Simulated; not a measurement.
## Ge3N4 (I-43d): G0W0 levels on several kinds of atomic data

Aim: G0W0 levels of Ge3N4 (I-43d) at Γ with PAW set soft_1, hard PAW, norm-conserving and all-electron data.

Program: an electronic-structure code. Level of theory: G0W0 on LDA, plane waves, several kinds of atomic data. Results are calculated unless marked as measured.

Report form: the programs' logs are mostly left out.

**1. The structure**

Symmetry: I-43d, No. 220, cubic system. The conventional cell has a = 6.865 Å, b = 6.865 Å, c = 6.865 Å, α = 90.00°, β = 90.00°, γ = 90.00°. Nearest to Ge lie 4 N at 1.86 Å. Nearest to N lie 3 Ge at 1.86 Å. Farther neighbours and most contacts between anions are not listed.

Coordinates:

```cif
data_structure
_symmetry_space_group_name_H-M 'I-43d'
_symmetry_Int_Tables_number 220
_cell_length_a 6.8652
_cell_length_b 6.8652
_cell_length_c 6.8652
_cell_angle_alpha 90.000
_cell_angle_beta 90.000
_cell_angle_gamma 90.000
_cell_volume 323.56
loop_
_atom_site_label
_atom_site_type_symbol
_atom_site_symmetry_multiplicity
_atom_site_Wyckoff_symbol
_atom_site_fract_x
_atom_site_fract_y
_atom_site_fract_z
_atom_site_occupancy
Ge1 Ge 12 b 0.37500 0.50000 0.75000 1
N1 N 16 c 0.27760 0.27760 0.27760 1
```

The cell and positions come from the Crystallography Open Database and are kept as given unless a step says otherwise. This is not the form that Ge3N4 usually takes at ambient conditions.

**2. PAW set soft_1 data**

Now the one-shot GW correction: screening in the RPA, then the self-energy of the levels asked for. This step takes PAW set soft_1 files.

This step: G0W0 on LDA, plane waves, PAW; PAW set soft_1.

input.yaml reads:

```yaml
crystal:
  lattice:
    - [-3.4326, 3.4326, 3.4326]
    - [3.4326, -3.4326, 3.4326]
    - [3.4326, 3.4326, -3.4326]
  atoms:
    - { symbol: Ge, position: [0.25, 0.125, 0.875] }
    - { symbol: Ge, position: [0.875, 0.25, 0.125] }
    - { symbol: Ge, position: [0.75, 0.375, 0.625] }
    - { symbol: Ge, position: [0.625, 0.75, 0.375] }
    - { symbol: Ge, position: [0.125, 0.875, 0.25] }
    - { symbol: Ge, position: [0.375, 0.625, 0.75] }
    - { symbol: "N", position: [0.5552, 0.5552, 0.5552] }
    - { symbol: "N", position: [0.4448, 0.5, 0.0] }
    - { symbol: "N", position: [0.5, 0.0, 0.9448] }
    - { symbol: "N", position: [0.0, 0.4448, 0.5] }
    - { symbol: "N", position: [0.9448, 0.5, 0.0] }
    - { symbol: "N", position: [0.0552, 0.0552, 0.0552] }
    - { symbol: "N", position: [0.0, 0.9448, 0.5] }
    - { symbol: "N", position: [0.5, 0.0, 0.4448] }
kpoints:
  mp_grid: { grid: [2, 2, 2] }
hamiltonian:
  xc: lda
  pseudopotentials: { kind: paw, paw: { folder: soft_1 }, xc_functional: pbe }
scf:
  occupations: { method: fixed }
gw:
  n_empty_bands: 674
  ecut_chi: 150.0
  qp_bands: [v6, c3]
  qp_kpoints: [[0, 0, 0]]
  screening: { model: contour_deformation }
```

On the command line:

```sh
dft run input.yaml --threads 4 --pin off --max-ram 138240MiB --backend cuda --events-out ev --progress --plain --runs-dir out --devices 1 --max-vram 26GiB
```

The job ended after 9.2 s (1 × NVIDIA H100 80GB HBM3 (shared by 3 runs) with 4 threads of AMD EPYC 7R13 (Zen 3), shared host; peak memory 1.4 GiB; 8.6 s of CPU time).

Numbers from this step:

- bands summed: 736
- RPA ε∞ on this mesh (eigenvalues): 7.685, 7.685, 7.685
- plane waves in the screening matrix: 675
- q-points in the mesh: 8
- least direct G0W0 gap on the computed points: 2.895 eV

**3. Hard PAW data**

This step: G0W0 on LDA, plane waves, PAW.

Changes to input.yaml since step 2:

```diff
@@ -24,3 +24,3 @@
   xc: lda
-  pseudopotentials: { kind: paw, paw: { folder: soft_1 }, xc_functional: pbe }
+  pseudopotentials: { kind: paw, source: dft }
 scf:
```

It took 7.6 s on 1 × NVIDIA H100 80GB HBM3 (shared by 3 runs) with 4 threads; peak memory 1.8 GiB; 12 s of CPU time.

This step gave:

| Quantity | Value |
| --- | --- |
| bands summed | 736 |
| RPA ε∞ on this mesh (eigenvalues) | 7.661, 7.661, 7.661 |
| plane waves in the screening matrix | 675 |
| q-points in the mesh | 8 |
| least direct G0W0 gap on the computed points | 2.940 eV |

**4. Norm-conserving data**

This step: G0W0 on LDA, plane waves, norm-conserving pseudopotentials.

Changes to input.yaml since step 3:

```diff
@@ -24,3 +24,3 @@
   xc: lda
-  pseudopotentials: { kind: paw, source: dft }
+  pseudopotentials: { kind: nc }
 scf:
```

It took 7.9 s on 1 × NVIDIA H100 80GB HBM3 (shared by 3 runs) with 4 threads; peak memory 2.1 GiB.

This step gave:

- bands summed: 736
- RPA ε∞ on this mesh (eigenvalues): 7.521, 7.521, 7.521
- plane waves in the screening matrix: 675
- least direct G0W0 gap on the computed points: 2.984 eV

**5. All-electron data**

This step: G0W0 on LDA, plane waves, all-electron datasets made for the crystal.

Changes to input.yaml since step 4:

```diff
@@ -24,3 +24,3 @@
   xc: lda
-  pseudopotentials: { kind: nc }
+  pseudopotentials: { kind: all_electron }
 scf:
```

Run time: 27 s. Hardware: 1 × NVIDIA H100 80GB HBM3 (shared by 3 runs) with 4 threads; peak memory 6.1 GiB; 46 s of CPU time.

Numbers from this step:

- bands summed: 798
- RPA ε∞ on this mesh (eigenvalues): 7.671, 7.671, 7.671
- plane waves in the screening matrix: 675
- least direct G0W0 gap on the computed points: 2.940 eV

**6. The levels at Γ**

LDA levels at Γ, in eV from the top filled level at Γ, which need not be the valence top:

```
band  PAW set soft_1  hard PAW  norm-conserving  all-electron
  v6          -1.610    -1.611           -1.613        -1.610
  v5          -1.610    -1.611           -1.613        -1.610
  v4          -0.042    -0.043           -0.047        -0.043
  v3          -0.042    -0.043           -0.047        -0.043
  v2          -0.042    -0.043           -0.047        -0.043
  v1           0.000     0.000            0.000         0.000
  c1           1.641     1.647            1.664         1.646
  c2           2.914     2.915            2.929         2.914
  c3           2.914     2.915            2.929         2.914
```

G0W0 levels at Γ, in eV from the top filled level at Γ, which need not be the valence top:

```
band  PAW set soft_1  hard PAW  norm-conserving  all-electron
  v6          -1.667    -1.664           -1.669        -1.662
  v5          -1.667    -1.664           -1.669        -1.662
  v4           0.002     0.000           -0.004         0.002
  v3           0.002     0.000           -0.004         0.002
  v2           0.002     0.000           -0.004         0.002
  v1           0.000     0.000            0.000         0.000
  c1           2.897     2.940            2.984         2.942
  c2           4.182     4.212            4.252         4.217
  c3           4.182     4.212            4.252         4.217
```

Times are wall times on 1 × NVIDIA H100 80GB HBM3 (shared by 3 runs) with 4 threads of AMD EPYC 7R13 (Zen 3), shared host, good to a factor of about two.

```
           data  cutoff (eV)  plane waves  electrons   time  host memory (GiB)
 PAW set soft_1          420         3103      124.0  9.2 s                1.4
       hard PAW          870         9453      124.0  7.6 s                1.8
norm-conserving         1143        14243      124.0  7.9 s                2.1
   all-electron         2805        54629      248.0   27 s                6.1
```

**7. Summary of results**

```json
{"PAW set soft_1": "direct gap at Γ 2.90 eV (start 1.64 eV)", "hard PAW": "direct gap at Γ 2.94 eV (start 1.65 eV)", "norm-conserving": "direct gap at Γ 2.98 eV (start 1.66 eV)", "all-electron": "direct gap at Γ 2.94 eV (start 1.65 eV)", "settings": "2×2×2 mesh, 674 empty bands, screening to 150 eV"}
```

In words: Against the all-electron run, the direct G0W0 gap at Γ differs by −0.04 eV (PAW set soft_1), −0.001 eV (hard PAW) and +0.04 eV (norm-conserving), and the starting gap by −0.005, +0.001 and +0.02 eV. The largest difference in any level is −0.04 eV, for c1 on PAW set soft_1 data. All runs share mesh, empty bands and screening cutoff, which are modest; harder data converge more slowly in bands, so part of the differences is basis error. The many-body steps are scalar-relativistic: spin-orbit coupling is not in them.

[Paths, hosts, dates, memory and timing lines, banners, echoed tables and standing remarks are left out of the program output.]

[Logs are printed without paths, hosts, clocks, repeated set-up lines and the standing remarks that a program may print on its own settings, such as how far it seeks lower states.]

[Runs of the session that timed out or met a known fault of the program may be left out.]

[Cells called generated may have been cut or substituted from an entry of the Crystallography Open Database or the Materials Project.]

[Hosts, paths, dates, database ids (printed as entryN), source tags and the programs' standing remarks are cut or masked in the printed files.]
